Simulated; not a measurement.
# Monolayer ScCl: surface electronic structure, part 3 of 4

Wanted: the bands by layer, the work function or ionisation potential, and valence spectra of monolayer ScCl.

DFT, PBEsol, plane-wave PAW, default files, scalar-relativistic.

So far, work function, upper face (eV): step 2 (relaxing the atoms) 4.52.

**3. Bands by layer (continued)**

Shapes are the site's partial DOS without matrix elements, which overweights lines from ligand s bands. Emission peaks, by row:

```csv
line,energy (eV),height (%)
Cl K-beta,-5.05,100
"Cl K-beta, E along x",-5.8,71.18
"Cl K-beta, E along x",-4.5,88.04
"Cl K-beta, E along y",-5.8,71.18
"Cl K-beta, E along y",-4.5,88.04
"Cl K-beta, E along z",-5.15,149.4
"Cl K-beta, E along z",-1.6,7.555
"Cl L2,3",-16.5,100
Sc L-alpha,-16.45,7.735
Sc L-alpha,-4.95,24.99
Sc L-alpha,-0.2,100
```

The spectra weight each projected shell by its atomic cross section (Dirac–Hartree–Slater) and angular factor, for linear light with the analyser at 30° from the polarisation. Broadening, on top of any smearing of the DOS itself: a Gaussian of 0.45 eV and a Lorentzian of 0.2 eV plus 0 times the binding energy (full widths), Fermi edge at 77 K. Each atom is damped by exp[−depth/(λ cos θ)], θ = 30° from the normal, λ from the universal curve. Curves are cut 10 eV under the photon energy, above any shell that the free atom's threshold puts out of reach, or at the lower edge of the window: 30 eV at 150 eV, 30 eV at 1253.6 eV, 30 eV at 1486.7 eV and 30 eV at 5950 eV. A star in tables and legends marks shells that hold the states left over by the projection (1.1 % of the filled ones), a stand-in for orbitals that the files don't project on. Dipole terms alone, which is rough above 3 keV; no background, satellites or final-state effects.

Share of each shell in the spectrum's area (%), by photon energy:

| shell | 150 eV | 1253.6 eV | 1486.7 eV | 5950 eV |
| --- | --- | --- | --- | --- |
| Cl 3s | 9.8 | 18.9 | 21.0 | 47.0 |
| Cl 3p | 28.1 | 15.1 | 14.2 | 7.2 |
| Sc 4s | 0.5 | 1.1 | 1.3 | 3.4 |
| Sc 3p | 51.3 | 64.0 | 62.9 | 42.3 |
| Sc 3d | 10.2 | 0.7 | 0.6 | 0.1 |

Cross sections used, in Mb an electron:

```
shell  150 eV  1253.6 eV  1486.7 eV  5950 eV
Cl 3s   0.079     0.0018     0.0012   4.5e-5
Cl 3p   0.088     6.3e-4     3.8e-4   4.0e-6
Sc 4s   0.012     2.8e-4     2.0e-4   8.6e-6
Sc 3p    0.17     0.0024     0.0015   2.0e-5
Sc 3d    0.12     1.1e-4     5.7e-5   1.7e-7
```

Regions along c: top from 11.9 to 17.3 Å, middle from 9.0 to 11.9 Å. The top region's edge passes close to a layer, so the weights are only a guide.

States with weight above 0.08 nearest the zero at K of the zone, within the window kept, -6.5 to 2.5 eV (levels that the program groups as degenerate share a row):

| E (eV) | weight, total | weight, top | weight, middle |
| --- | --- | --- | --- |
| -5.87 | 2.00 | 0.96 | 0.08 |
| -5.57 | 2.00 | 0.97 | 0.05 |
| -4.92 | 1.00 | 0.45 | 0.09 |
| -4.88 | 1.00 | 0.46 | 0.08 |
| -0.38 | 1.00 | 0.11 | 0.78 |
| -0.04 | 2.00 | 0.23 | 1.54 |
| 2.28 | 2.00 | 0.46 | 1.07 |

States with weight above 0.08 nearest the zero at Γ of the zone, within the window kept, -6.5 to 2.5 eV (levels that the program groups as degenerate share a row):

```
E (eV)  weight, total  weight, top  weight, middle
 -6.02           1.00         0.39            0.22
 -5.71           1.00         0.44            0.11
 -3.81           2.00         0.95            0.10
 -3.78           2.00         0.95            0.09
 -1.93           1.00         0.14            0.72
  0.06           1.00         0.20            0.60
  1.51           2.00         0.32            1.35
  1.60           1.00         0.22            0.56
  2.06           2.00         0.32            1.35
  2.34           2.00         0.47            1.04
```

States with weight above 0.08 nearest the zero at M of the zone, within the window kept, -6.5 to 2.5 eV (levels that the program groups as degenerate share a row):

```
E (eV)  weight, total  weight, top  weight, middle
 -6.44           1.00         0.48            0.03
 -5.00           1.00         0.45            0.10
 -4.98           1.00         0.46            0.09
 -4.36           1.00         0.48            0.04
 -4.33           1.00         0.48            0.03
 -0.56           1.00         0.13            0.74
 -0.21           1.00         0.12            0.75
 -0.15           1.00         0.16            0.68
  0.99           1.00         0.22            0.55
  2.18           1.00         0.20            0.60
```

The largest force component on a free atom is 0.072 eV/Å. The relaxation held a dispersion term that this run leaves out, so the two needn't agree; the term doesn't enter the levels. At the Fermi level the DOS is 9.20 states/eV a cell, and on the broadened curves Sc 3d holds 85 % of the total there.

**4. Before relaxation**

The unrelaxed cell shows how much of the result comes from relaxation.

Input file input.yaml:

```yaml
crystal:
  lattice:
    - [3.473, 0.0, 0.0]
    - [-1.7365, 3.007706227, 0.0]
    - [0.0, 0.0, 20.801412]
  atoms:
    - { symbol: Cl, position: [0.333333333, 0.666666667, 0.639447553] }
    - { symbol: Sc, position: [0.0, 0.0, 0.560393032] }
    - { symbol: Sc, position: [0.666666667, 0.333333333, 0.439606968] }
    - { symbol: Cl, position: [0.333333333, 0.666666667, 0.360552447] }
kpoints:
  mp_grid: { grid: [12, 12, 1] }
scf:
  occupations: { method: fermi_dirac, width: 0.02 }
  n_extra_bands: 8
hamiltonian:
  xc: pbesol
  pseudopotentials: { kind: paw }
output:
  forces: true
  write_potential: true
  volumetric_format: []
  efg: { contact_densities: true }
  dos:
    projected: true
    de: 0.05
    e_range: [-30, 12]
    method: { smearing: { sigma: 0.12, scheme: gaussian } }
  eigenstates:
    kpoints:
      - [0.33333333, 0.33333333, 0.0]
      - [0.31666667, 0.31666667, 0.0]
      - [0.3, 0.3, 0.0]
      - [0.28333333, 0.28333333, 0.0]
      - [0.26666667, 0.26666667, 0.0]
      - [0.25, 0.25, 0.0]
      # [... 40 more points ...]
      - [0.36666667, 0.26666667, 0.0]
      - [0.35, 0.3, 0.0]
    e_range: [-8.0, 6.0]
    unfold:
      supercell_matrix: [[1, 0, 0], [0, 1, 0], [0, 0, 1]]
      layers:
        axis: 3
        edges: [0.168258, 0.430276, 0.569724, 0.570205, 0.831742]
```

On the command line:

```console
dft run input.yaml --threads 2 --pin off --max-ram 4096MiB --backend cpu --events-out ev --progress --plain --runs-dir out
```

Numbers of over 12 decimals in the logs are rounded to 6 here.

The log of the run:

```text
[...]
Crystal: 4 atoms, lattice volume = 217.287 Å³
Basis set: ecut = 420 eV, 4251 PW (Γ), exchange–correlation on 48×48×288 points (8 copies of the dense FFT grid, shifted against one another)
Bands: 26, of which v1, the nominal top of the filled ones, is band 18 counted from 1 (17 counted from 0)
Symmetry: 12 space group operations
[...]
k-points: 19 of 144
[...]
SCF iter   1: F=—  HF=-6350.054167 eV  |F-HF|=—  |Δ(HF+E_count)|=         —  Δρ=2.81e-3  dr2=2.03e-2  ethr=1.77e-3  ⟨swp⟩=6.8  Hψ=2406  notcnv=0
[...]
SCF iter   9: F=-6350.051752 eV  HF=-6350.051752 eV  |F-HF|=3.03e-7  |Δ(HF+E_count)|=   9.91e-7  Δρ=4.10e-6  dr2=2.20e-8  ethr=2.78e-10  ⟨swp⟩=15.5  Hψ=3596  notcnv=0
SCF 1 converged in 9 iterations: F = -6350.051752 eV  dr2 = 2.20e-8
[...]
WARN: The output density's exchange-correlation potential varies sharply where the density is thin. Do not read a vacuum level from v_tot or v_xc, or from such a field of the output density. On a cell that repeats whose density bears no net charge and no dipole along the vacuum's axis use v_es (v_loc + v_h of the components); under efield.dipole_correction with no amplitude use v_es + v_field, which holds any externa [...]
SCF converged after 9 iterations
Free energy (F): -6350.051752 eV
[...]
Internal energy: -6350.032732 eV  (E = F + TS)
E sigma→0 (E₀):  -6350.042242 eV
Entropy (-TS):   -0.019020 eV (-4.755 meV/atom)
Fermi energy:    0.481494 eV
[...]
--- Forces (eV/Å), atoms counted from 1 ---
  atom   1  Cl    -0.00000000    -0.00000000    -0.39717355
  atom   2  Sc     0.00000000    -0.00000000     0.42893550
  atom   3  Sc    -0.00000000     0.00000000    -0.42893550
  atom   4  Cl     0.00000000     0.00000000     0.39717355
  max |Σ_I F_I| component: 5.55e-17 eV/Å
[...]
atom   1  Cl V_zz =    +1.092497   η = 0.0000   by run symmetry: allowed
            electrostatic potential = -1767.859712 V   contact ρ = 24017.989676 e/Å³
  atom   2  Sc V_zz =    -1.777474   η = 0.0000   by run symmetry: allowed
            electrostatic potential = -2359.072788 V   contact ρ = 48427.076446 e/Å³
  atom   3  Sc V_zz =    -1.777474   η = 0.0000   by run symmetry: allowed
            electrostatic potential = -2359.072788 V   contact ρ = 48427.076446 e/Å³
  atom   4  Cl V_zz =    +1.092497   η = 0.0000   by run symmetry: allowed
            electrostatic potential = -1767.859712 V   contact ρ = 24017.989676 e/Å³
--- Band table (eV; the first three rows and the last of 19) ---
  k-point 0: bands = [... 14 lower, -3.1650, -3.1650, -1.4556, 0.5247, 1.9189, 1.9189, 2.0819, 2.4057, ... 4 higher]
  k-point 1: bands = [... 14 lower, -3.2302, -3.2015, -1.3638, 0.5341, 1.7608, 1.9386, 2.1297, 2.3919, ... 4 higher]
  k-point 2: bands = [... 14 lower, -3.3285, -3.3007, -1.1900, 0.5278, 1.4223, 2.0251, 2.1073, 2.4633, ... 4 higher]
  k-point 18: bands = [... 14 lower, -4.2635, -4.2237, 0.1238, 0.4253, 0.4253, 2.6416, 2.6416, 2.9098, ... 4 higher]
```

Elapsed: 8.9 s, on 2 threads of Arm Neoverse V2, shared host; peak memory 0.53 GiB.

Numbers from this step:

```yaml
free_energy: -6350.0518 eV
energy_at_zero_smearing: -6350.0422 eV
smearing_term_ts: 0.01902 eV
fermi_energy: 0.4815 eV
share_of_occupied_states_in_no_projected_shell: 0.0106 of the occupied states in the window
dos_at_the_fermi_level: 9.616 states/eV/cell
work_function_upper_face: 4.666 eV
work_function_lower_face: 4.666 eV
```

A(k,E), total over k along the path and E. Zero: Fermi level.

Ten even steps from '0' (0.0 eV⁻¹) to '9' (7.2 eV⁻¹), each cell a mean:
```
776544334677777776400122222246
001357677777777654322111112310
000000001344444311222211121000
000000023100000122000011000000
000022210000000001222000000000
654432222222222222223454455456
122100000000000000000133223211
000022000000000000013200000000
000000222100000122210000000000
000000000122322100000000000000
000000000000000000000000000000
000000000000000000000000000000
000000000001110000000000000000
000000035689999645431000000000
000025422410001420123554551000
557973134000000034123544459965
542115973221011236952000000255
556553001233443320044100001355
000000000000000000000354554100
000000000000000000000000000000
000000000000000000000000000000
000000000000000000000000000000
```
Columns: k along the path (Å⁻¹) from 0 to 2.85; rows upwards: E (eV) from -7.7 to 2.38.

Peaks of A(k,E) at the labelled points: for each region the eleven nearest the zero at most, each over 6 % of that point's highest, and the highest may be left out; weight and spread sum the levels within three half widths or 0.3 eV, so near peaks share levels. Peaks of the spectral function, the first 40 of 65 rows:

```
point  weight on  E (eV)  A (1/eV)  weight near the peak  rms spread of levels (eV)
    K      total   -5.58     13.23                     4                      0.118
    K      total   -5.34     13.37                     4                      0.118
    K      total   -4.72     11.08                     2                       0.02
    K      total   -0.36     6.705                     1                          0
    K      total   -0.06     12.85                     3                      0.142
    K      total    2.16     13.04                     3                      0.126
    K        top   -5.58     6.369                 1.939                      0.118
    K        top   -5.34     6.514                 1.939                      0.118
    K        top   -4.72     5.091                 0.918                       0.02
    K        top   -0.36     0.739                  0.11                          0
    K        top   -0.06      1.44                 0.333                      0.142
    K        top    2.16     2.937                 0.613                      0.118
    K     middle   -4.72     0.878                  0.16                       0.02
    K     middle   -0.36     5.195                 0.776                          0
    K     middle   -0.06     9.903                 2.317                      0.142
    K     middle    2.16     7.078                 1.752                       0.13
    Γ      total    -5.8     6.513                     1                          0
    Γ      total   -5.46     6.306                     1                          0
    Γ      total   -3.66     23.61                     4                      0.014
    Γ      total   -1.94     6.381                     1                          0
    Γ      total    0.04     6.387                     1                          0
    Γ      total    1.44     13.46                     3                      0.077
    Γ      total     1.6     7.849                     3                      0.077
    Γ      total    1.92     13.23                     2                          0
    Γ      total    2.24     13.05                     2                          0
    Γ        top    -5.8     2.515                 0.385                          0
    Γ        top   -5.46     2.802                 0.446                          0
    Γ        top   -3.66     11.27                  1.91                      0.014
    Γ        top   -1.94     0.956                 0.148                          0
    Γ        top    0.04     1.265                 0.198                          0
    Γ        top    1.44     2.137                 0.526                       0.08
    Γ        top     1.6     1.606                 0.526                       0.08
    Γ        top    1.92     2.156                 0.322                          0
    Γ        top    2.24     2.952                 0.456                          0
    Γ     middle    -5.8     1.468                 0.228                          0
    Γ     middle   -5.46     0.687                 0.106                          0
    Γ     middle   -3.66     1.054                 0.177                      0.014
    Γ     middle   -1.94     4.465                 0.702                          0
    Γ     middle    0.04     3.828                 0.599                          0
    Γ     middle    1.44      9.08                 1.927                      0.074
```

Maxima picked by a test of local sharpness, so broad peaks and shoulders can be missing; peaks within 0.45 eV of a curve's cut are left out. Valence peaks, by row:

| photon energy (eV) | binding energy (eV) | height (% of the maximum within 13 eV) | main shell | its share (%) |
| --- | --- | --- | --- | --- |
| 21.2 | 4.85 | 100 | Cl 3p | 94.78 |
| 21.2 | 0.15 | 26.5 | Sc 3d | 88.85 |
| 150 | 28.15 | 183 | Sc 3p | 99.54 |
| 150 | 16.3 | 46.93 | Cl 3s | 94.17 |
| 150 | 4.85 | 100 | Cl 3p | 89.89 |
| 150 | 0.15 | 42.36 | Sc 3d | 91.61 |
| 1487 | 28.15 | 471.3 | Sc 3p | 99.69 |
| 1487 | 16.3 | 193.1 | Cl 3s | 98.44 |
| 1487 | 4.85 | 100 | Cl 3p | 91.5 |
| 1487 | 1.4 | 12.76 | Sc 4s | 46.61 |
| 1487 | 0.25 | 11.36 | Sc 3d | 39.8 |
| 5415 | 28.15 | 506 | Sc 3p | 99.24 |
| 5415 | 16.3 | 620.6 | Cl 3s | 98.89 |
| 5415 | 4.9 | 100 | Cl 3p | 74.22 |
| 5415 | 1.4 | 30.73 | Sc 4s | 74.06 |
| 9252 | 28.15 | 453.3 | Sc 3p | 98.78 |
| 9252 | 16.3 | 920.8 | Cl 3s | 98.93 |
| 9252 | 4.95 | 100 | Cl 3p | 60.23 |
| 9252 | 1.35 | 45.08 | Sc 4s | 81.08 |

The planar mean, electrostatic potential oscillates, so the rows of the table below give means over windows of 1 Å about each position, cut where the curve ends. Its maxima inside the range that stand out by 2 % of the span (Å: eV): 8.2: -3.84, 10.4: 1.23, 12.6: -3.84. Its minima: 7.5: -7.72, 9.1: -11.8, 11.7: -11.8, 13.3: -7.72.

From the Fermi level. Table of planar mean, electrostatic potential by z; means over each step:

```
z (Å)  planar mean, electrostatic potential (eV)
    0                                       4.67
    1                                       4.67
    2                                       4.67
    3                                       4.67
    4                                       4.67
    5                                       4.65
    6                                       4.26
    7                                      -2.49
    8                                      -5.67
    9                                      -9.55
   10                                      -1.88
   11                                      -4.03
   12                                      -8.51
   13                                      -6.20
   14                                     -0.357
   15                                       4.46
   16                                       4.66
   17                                       4.67
   18                                       4.67
   19                                       4.67
   20                                       4.67
```

Spectra as before, but with a recipe of its own (widths, and in some runs the light), which changes peak heights and what is resolved: Gaussian 0.6 eV, Lorentzian 0.2 eV plus 0.03 times the binding energy, linear light, analyser at 30°, emission 45° from the normal, Fermi edge at 300 K; some photon energies differ too.

Side by side:

```csv
quantity,this run,base run,difference
"work function, upper face (eV)",4.6662,4.5027,0.163
"work function, lower face (eV)",4.6662,4.5027,0.163
DOS at the Fermi level (states/eV/cell),9.6156,9.1955,0.420
```

One result that differs is the work function, upper face, 4.67 eV against 4.50 eV.

(Part 3 of 4 ends here.)

[Logs are printed without paths, hosts, clocks, repeated set-up lines and the standing remarks that a program may print on its own settings, such as how far it seeks lower states.]

[Hosts, paths, dates, database ids (printed as entryN), source tags and the programs' standing remarks are cut or masked in the printed files.]

[Maps of the electrostatic potential energy from the program leave out the sawtooth potential of an applied field or a dipole correction, so their vacuum need not be flat; work functions include it.]
